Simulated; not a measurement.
# The valence band of KB3H8 as photoemission sees it, part 3 of 3

What would valence photoemission of KB3H8 look like, and what sets its shape?

DFT, r2SCAN, plane-wave PAW, default files, scalar-relativistic (the session's first sound run).

So far. Step 3 (With RPBE): At this level the gap is 5.94 eV on the path. Step 4 (With PBEsol): At this level the gap is 5.49 eV on the path.

## (5) A coarser DOS mesh

This step: DFT, r2SCAN, plane-wave PAW, default files, scalar-relativistic.

A coarser mesh is cheaper; this run shows what it does to the DOS. The DOS is also smeared by Gaussians here, in place of tetrahedra.

input.yaml reads:

```yaml
crystal:
  lattice:
    - [3.712815, -4.04043, 0.0]
    - [3.712815, 4.04043, 0.0]
    - [0.0, 0.0, 8.19595]
  atoms:
    - { symbol: K, position: [0.33002, 0.66998, 0.25] }
    - { symbol: K, position: [0.66998, 0.33002, 0.75] }
    - { symbol: B, position: [0.9107, 0.0893, 0.25] }
    - { symbol: B, position: [0.0893, 0.9107, 0.75] }
    - { symbol: B, position: [0.2787, 0.7213, 0.85961] }
    - { symbol: B, position: [0.7213, 0.2787, 0.35961] }
    - { symbol: B, position: [0.7213, 0.2787, 0.14039] }
    - { symbol: B, position: [0.2787, 0.7213, 0.64039] }
    - { symbol: H, position: [0.14493, 0.12893, 0.75] }
    - { symbol: H, position: [0.85507, 0.87107, 0.25] }
    - { symbol: H, position: [0.12893, 0.14493, 0.25] }
    - { symbol: H, position: [0.87107, 0.85507, 0.75] }
    - { symbol: H, position: [0.1356, 0.8644, 0.92314] }
    - { symbol: H, position: [0.8644, 0.1356, 0.42314] }
    - { symbol: H, position: [0.8644, 0.1356, 0.07686] }
    - { symbol: H, position: [0.1356, 0.8644, 0.57686] }
    - { symbol: H, position: [0.52231, 0.20131, 0.08919] }
    - { symbol: H, position: [0.47769, 0.79869, 0.58919] }
    - { symbol: H, position: [0.20131, 0.52231, 0.91081] }
    - { symbol: H, position: [0.79869, 0.47769, 0.41081] }
    - { symbol: H, position: [0.47769, 0.79869, 0.91081] }
    - { symbol: H, position: [0.52231, 0.20131, 0.41081] }
    - { symbol: H, position: [0.79869, 0.47769, 0.08919] }
    - { symbol: H, position: [0.20131, 0.52231, 0.58919] }
kpoints:
  mp_grid: { grid: [6, 6, 4] }
scf:
  occupations: { method: fermi_dirac, width: 0.05 }
  n_extra_bands: 40
hamiltonian:
  xc: r2scan
  pseudopotentials: { kind: paw }
output:
  forces: true
  stress: true
  dos:
    projected:
      site_lists:
        K1: [0, 1]
        B3: [2, 3]
        B5: [4, 5, 6, 7]
        H9: [8, 9, 10, 11]
        H13: [12, 13, 14, 15]
        H17: [16, 17, 18, 19, 20, 21, 22, 23]
    de: 0.05
    e_range: [-30, 12]
    nscf_kmesh: { grid: [4, 4, 2] }
    method: { smearing: { sigma: 0.1, scheme: gaussian } }
```

Command:

```
$ dft run input.yaml --threads 2 --pin off --max-ram 4096MiB --backend cpu --events-out ev --progress --plain --runs-dir out
```

Numbers of over 12 decimals in the logs are rounded to 6 here.

The log of the run:

```text
[...]
Crystal: 24 atoms, lattice volume = 245.901 Å³
Basis set: ecut = 500 eV, 6203 PW (Γ), exchange–correlation on 180×180×240 points (64 copies of the dense FFT grid, shifted against one another)
Bands: 66, of which v1, the nominal top of the filled ones, is band 26 counted from 1 (25 counted from 0)
Symmetry: 8 space group operations
[...]
k-points: 39 of 144
[...]
SCF iter   1: F=—  HF=-4285.839706 eV  |F-HF|=—  |Δ(HF+E_count)|=         —  Δρ=4.59e-3  dr2=6.38e-2  dr2_τ=9.30e-1  ethr=1.77e-3  ⟨swp⟩=6.1  Hψ=13107  notcnv=0  defer=712
[...]
SCF iter   7: F=-4285.561599 eV  HF=-4285.561599 eV  |F-HF|=1.52e-8  |Δ(HF+E_count)|=   2.09e-7  Δρ=2.27e-6  dr2=1.51e-8  dr2_τ=1.41e-9  ethr=1.92e-10  ⟨swp⟩=14.6  Hψ=18216  notcnv=0
SCF 1 converged in 7 iterations: F = -4285.561599 eV  dr2 = 1.51e-8
[...]
SCF converged after 7 iterations
Free energy (F): -4285.561599 eV
[...]
Internal energy: -4285.561599 eV  (E = F + TS)
E sigma→0 (E₀):  -4285.561599 eV
Fermi energy:    2.005313 eV
[...]
--- Forces (eV/Å), atoms counted from 1 ---
  atom   1  K      0.00000000    -0.05864682     0.00000000
  atom   2  K      0.00000000     0.05864682     0.00000000
  atom   3  B      0.00000000    -0.17990889     0.00000000
  atom   4  B      0.00000000     0.17990889     0.00000000
  atom   5  B     -0.00000000    -0.02989321     0.17138637
  atom   6  B     -0.00000000     0.02989321     0.17138637
  atom   7  B     -0.00000000     0.02989321    -0.17138637
  atom   8  B     -0.00000000    -0.02989321    -0.17138637
  atom   9  H     -0.09748039    -0.08802526     0.00000000
  atom  10  H      0.09748039     0.08802526     0.00000000
  atom  11  H     -0.09748039     0.08802526     0.00000000
  atom  12  H      0.09748039    -0.08802526     0.00000000
  atom  13  H      0.00000000    -0.09680305    -0.06311289
  atom  14  H      0.00000000     0.09680305    -0.06311289
  atom  15  H      0.00000000     0.09680305     0.06311289
  atom  16  H      0.00000000    -0.09680305     0.06311289
  atom  17  H      0.10079582    -0.03907319     0.04227655
  atom  18  H     -0.10079582     0.03907319     0.04227655
  atom  19  H      0.10079582     0.03907319    -0.04227655
  atom  20  H     -0.10079582    -0.03907319    -0.04227655
  atom  21  H     -0.10079582     0.03907319    -0.04227655
  atom  22  H      0.10079582    -0.03907319    -0.04227655
  atom  23  H     -0.10079582    -0.03907319     0.04227655
  atom  24  H      0.10079582     0.03907319     0.04227655
  max |Σ_I F_I| component: 6.94e-17 eV/Å
--- Stress (GPa, compression-positive) ---
       -1.301278       0.000000       0.000000
        0.000000      -1.140507       0.000000
        0.000000       0.000000      -0.854922
  P = ⅓ Tr σ = -1.0989 GPa (-10.989 kbar)
--- Band table (eV; the first three rows and the last of 39) ---
  k-point 0: bands = [... 22 lower, -1.9765, -1.7392, -1.4577, -1.3101, 5.4319, 5.8631, 5.9523, 6.4412, ... 36 higher]
  k-point 1: bands = [... 22 lower, -1.8448, -1.7012, -1.4941, -1.3839, 5.5235, 5.9628, 6.0039, 6.2731, ... 36 higher]
  k-point 2: bands = [... 22 lower, -1.5974, -1.5974, -1.5886, -1.5886, 5.8213, 5.8213, 6.1255, 6.1255, ... 36 higher]
  k-point 38: bands = [... 22 lower, -1.4836, -1.4836, -1.3305, -1.3305, 5.0913, 5.0913, 6.6386, 6.6386, ... 36 higher]
```

Run time: 51 s. Hardware: 2 threads of Arm Neoverse V1, shared host; peak memory 1.3 GiB; 1.7 min of CPU time.

Numbers from this step:

| Item | Value |
| --- | --- |
| free energy | -4285.5616 eV |
| Fermi energy | 2.005 eV |
| pressure | -1.099 GPa |
| gap on the k-mesh | 6.190 eV |
| share of occupied states in no projected shell | 0.009 of the occupied states in the window |

The DOS has structure finer than the step of the table below, so its rows give means over 1 eV, whole bins alone (the curve runs from -13.7 to 15.1 eV). Peaks (eV: height): total -11.9: 58.0, -9.7: 14.6, 10.6: 15.0, 11.2: 14.7; B 2p -3.0: 4.66, -2.2: 6.11, -1.8: 6.66, -0.4: 7.76; H 1s -6.4: 5.48, -2.2: 5.22, -1.8: 5.58, -0.8: 6.01; K 3p -11.9: 57.0; B 2s -9.7: 7.04, -6.4: 3.00, -5.2: 3.04, 7.4: 1.14.

* holds the states left over by the projection beside any projected weight of its own. The DOS by E, zero at the valence-band maximum; means over each step; values in states/eV/cell:

| E (eV) | total | B 2p | H 1s | K 3p | B 2s | K 4p* | K 4s |
| --- | --- | --- | --- | --- | --- | --- | --- |
| -13 | 0 | 0 | 0 | 0 | 0 | 0 | 0 |
| -12 | 12.0 | 0.0739 | 0.0791 | 11.8 | 0.0351 | 0.00126 | 0.00737 |
| -11 | 0 | 0 | 0 | 0 | 0 | 0 | 0 |
| -10 | 3.99 | 0.569 | 1.34 | 0 | 1.92 | 0.127 | 0.0417 |
| -9 | 0.0109 | 0.00160 | 0.00361 | 0 | 0.00530 | 3.0e-4 | 5.1e-5 |
| -8 | 0 | 0 | 0 | 0 | 0 | 0 | 0 |
| -7 | 1.12 | 0.359 | 0.461 | 0 | 0.260 | 0.0384 | 0.00324 |
| -6 | 2.93 | 0.922 | 1.24 | 0 | 0.685 | 0.0735 | 0.00917 |
| -5 | 3.95 | 1.04 | 1.66 | 0 | 1.15 | 0.0761 | 0.0275 |
| -4 | 0.150 | 0.0920 | 0.0513 | 0 | 3.0e-4 | 0.00649 | 2.1e-4 |
| -3 | 3.87 | 2.39 | 1.36 | 0 | 0.0171 | 0.0830 | 0.0189 |
| -2 | 8.14 | 4.15 | 3.54 | 0 | 0.271 | 0.121 | 0.0537 |
| -1 | 7.11 | 3.55 | 3.44 | 0 | 0.0645 | 0.0487 | 0.00467 |
| 0 | 4.74 | 2.72 | 1.93 | 0 | 0.0576 | 0.0320 | 0.00660 |
| 1 | 0 | 0 | 0 | 0 | 0 | 0 | 0 |
| 2 | 0 | 0 | 0 | 0 | 0 | 0 | 0 |
| 3 | 0 | 0 | 0 | 0 | 0 | 0 | 0 |
| 4 | 0 | 0 | 0 | 0 | 0 | 0 | 0 |
| 5 | 0 | 0 | 0 | 0 | 0 | 0 | 0 |
| 6 | 0.879 | 0.216 | 0.262 | 0 | 0.0793 | 0.117 | 0.205 |
| 7 | 6.36 | 2.09 | 1.33 | 0 | 0.614 | 1.30 | 1.03 |
| 8 | 8.43 | 2.28 | 1.78 | 0 | 0.551 | 2.99 | 0.831 |
| 9 | 8.15 | 1.30 | 1.20 | 0 | 0.475 | 4.67 | 0.500 |
| 10 | 9.17 | 1.03 | 0.757 | 0 | 0.326 | 6.84 | 0.223 |
| 11 | 10.4 | 1.20 | 1.04 | 0 | 0.436 | 7.57 | 0.180 |
| 12 | 7.81 | 1.27 | 1.14 | 0 | 0.384 | 4.95 | 0.0678 |
| 13 | 7.00 | 1.23 | 1.12 | 0 | 0.359 | 4.23 | 0.0577 |
| 14 | 6.42 | 0.959 | 1.07 | 0 | 0.478 | 3.81 | 0.1000 |

## (6) Other settings: scf.occupations.width = 0.025

This step: DFT, r2SCAN, plane-wave PAW, default files, scalar-relativistic; changed: scf.occupations.width = 0.025.

Some settings are changed to see whether the read-outs move.

Edit input.yaml of step 5 so:

```diff
@@ -33,3 +33,3 @@
 scf:
-  occupations: { method: fermi_dirac, width: 0.05 }
+  occupations: { method: fermi_dirac, width: 0.025 }
   n_extra_bands: 40
@@ -52,3 +52,2 @@
     e_range: [-30, 12]
-    nscf_kmesh: { grid: [4, 4, 2] }
-    method: { smearing: { sigma: 0.1, scheme: gaussian } }
+    nscf_kmesh: { grid: [10, 10, 6] }
```

The log of the run:

```text
[...]
Crystal: 24 atoms, lattice volume = 245.901 Å³
Basis set: ecut = 500 eV, 6203 PW (Γ), exchange–correlation on 180×180×240 points (64 copies of the dense FFT grid, shifted against one another)
Bands: 66, of which v1, the nominal top of the filled ones, is band 26 counted from 1 (25 counted from 0)
Symmetry: 8 space group operations
[...]
k-points: 39 of 144
[...]
SCF iter   1: F=—  HF=-4285.839775 eV  |F-HF|=—  |Δ(HF+E_count)|=         —  Δρ=4.59e-3  dr2=6.41e-2  dr2_τ=9.29e-1  ethr=1.77e-3  ⟨swp⟩=6.0  Hψ=12965  notcnv=0  defer=745
[...]
SCF iter   7: F=-4285.561599 eV  HF=-4285.561599 eV  |F-HF|=1.49e-8  |Δ(HF+E_count)|=   1.81e-7  Δρ=2.26e-6  dr2=1.50e-8  dr2_τ=1.48e-9  ethr=1.92e-10  ⟨swp⟩=14.7  Hψ=18120  notcnv=0
SCF 1 converged in 7 iterations: F = -4285.561599 eV  dr2 = 1.50e-8
[...]
SCF converged after 7 iterations
Free energy (F): -4285.561599 eV
[...]
Internal energy: -4285.561599 eV  (E = F + TS)
E sigma→0 (E₀):  -4285.561599 eV
Fermi energy:    1.994327 eV
[...]
--- Forces (eV/Å), atoms counted from 1 ---
  atom   1  K      0.00000000    -0.05864837     0.00000000
  atom   2  K      0.00000000     0.05864837     0.00000000
  atom   3  B      0.00000000    -0.17990657     0.00000000
  atom   4  B      0.00000000     0.17990657     0.00000000
  atom   5  B      0.00000000    -0.02989553     0.17137929
  atom   6  B      0.00000000     0.02989553     0.17137929
  atom   7  B      0.00000000     0.02989553    -0.17137929
  atom   8  B      0.00000000    -0.02989553    -0.17137929
  atom   9  H     -0.09748391    -0.08802757     0.00000000
  atom  10  H      0.09748391     0.08802757     0.00000000
  atom  11  H     -0.09748391     0.08802757     0.00000000
  atom  12  H      0.09748391    -0.08802757     0.00000000
  atom  13  H      0.00000000    -0.09680832    -0.06311680
  atom  14  H      0.00000000     0.09680832    -0.06311680
  atom  15  H      0.00000000     0.09680832     0.06311680
  atom  16  H      0.00000000    -0.09680832     0.06311680
  atom  17  H      0.10080463    -0.03907642     0.04228036
  atom  18  H     -0.10080463     0.03907642     0.04228036
  atom  19  H      0.10080463     0.03907642    -0.04228036
  atom  20  H     -0.10080463    -0.03907642    -0.04228036
  atom  21  H     -0.10080463     0.03907642    -0.04228036
  atom  22  H      0.10080463    -0.03907642    -0.04228036
  atom  23  H     -0.10080463    -0.03907642     0.04228036
  atom  24  H      0.10080463     0.03907642     0.04228036
  max |Σ_I F_I| component: 4.16e-17 eV/Å
--- Stress (GPa, compression-positive) ---
       -1.301305       0.000000       0.000000
        0.000000      -1.140533       0.000000
        0.000000       0.000000      -0.854953
  P = ⅓ Tr σ = -1.0989 GPa (-10.989 kbar)
--- Band table (eV; the first three rows and the last of 39) ---
  k-point 0: bands = [... 22 lower, -1.9765, -1.7392, -1.4577, -1.3101, 5.4319, 5.8631, 5.9523, 6.4412, ... 36 higher]
  k-point 1: bands = [... 22 lower, -1.8448, -1.7012, -1.4941, -1.3839, 5.5235, 5.9628, 6.0039, 6.2731, ... 36 higher]
  k-point 2: bands = [... 22 lower, -1.5974, -1.5974, -1.5886, -1.5886, 5.8213, 5.8213, 6.1255, 6.1255, ... 36 higher]
  k-point 38: bands = [... 22 lower, -1.4836, -1.4836, -1.3305, -1.3305, 5.0913, 5.0913, 6.6386, 6.6386, ... 36 higher]
```

The job ended after 2.1 min (2 threads; peak memory 1.6 GiB; 4.1 min of CPU time).

Numbers from this step:

```yaml
fermi_energy: 1.994 eV
```

The two runs compared:

| quantity | this run | base run | difference |
| --- | --- | --- | --- |
| gap on the k-mesh (eV) | 6.1904 | 6.1904 | 3.9e-6 |

The gap on the k-mesh moves by 0.00 eV at most against the base run, and the converged energy is the same to the last digits.

## (7) Results

- least gap on the mesh and the path: 6.19 eV
- strongest listed peak within 13 eV of the zero, at 1486.7 eV: 11.9 eV binding, mostly K 3p
- strongest listed peak within 13 eV of the zero, at 21.2 eV: 0.3 eV binding, mostly B 2p
- r²SCAN (2.8 min on 2 threads): gap 6.19 eV, highest Al Kα peak within 13 eV at 11.9 eV (K 3p)
- RPBE (97 s on 2 threads): gap 5.94 eV, highest Al Kα peak within 13 eV at 11.6 eV (K 3p)
- PBEsol (96 s on 2 threads): gap 5.49 eV, highest Al Kα peak within 13 eV at 11.5 eV (K 3p)
- coarse-dos (51 s on 2 threads): gap 6.19 eV on a coarse mesh, an upper bound, highest Al Kα peak within 13 eV at 11.9 eV (K 3p)
- other settings (2.1 min on 2 threads): gap 6.19 eV, highest Al Kα peak within 13 eV at 11.9 eV (K 3p)

KB3H8 is an insulator or semiconductor at the base level (gap 6.19 eV), and its valence spectrum changes with photon energy as the shells' cross sections do. At 21.2 eV the valence spectrum has its highest listed peaks within 10.5 eV at 0.3 eV (B 2p), 1.8 eV (H 1s), 3.0 eV (B 2p), 5.2 eV (H 1s) and 6.4 eV (H 1s). At 1486.7 eV the valence spectrum has its highest listed peak within 13 eV at 11.9 eV (K 3p). The shell named is the one with most of the intensity, cross sections included, not always the one with most states there. With RPBE, the gap on the path moves from 6.19 to 5.94 eV. With PBEsol, the gap on the path moves from 6.19 to 5.49 eV. With coarser mesh for the DOS, the gap stays within 0.02 eV. At 21.2 eV the area is led by H 1s (53 %), at 5414.7 eV by K 3p (88 %), a shell that the model's window at 21.2 eV leaves out. Kohn–Sham levels aren't quasiparticle energies, so peak positions are approximate. Each run has its own recipe for the spectra (widths, photon energies, in some runs the light), so peak heights and places can differ between runs for that reason too. Semilocal Kohn–Sham gaps are too small as a rule.

[Logs are printed without paths, hosts, clocks, repeated set-up lines and the standing remarks that a program may print on its own settings, such as how far it seeks lower states.]

[Hosts, paths, dates, database ids (printed as entryN), source tags and the programs' standing remarks are cut or masked in the printed files.]

[Maps of the electrostatic potential energy from the program leave out the sawtooth potential of an applied field or a dipole correction, so their vacuum need not be flat; work functions include it.]

[Peak lists hold at most the 14 tallest peaks of each spectrum; further lines can be left out.]
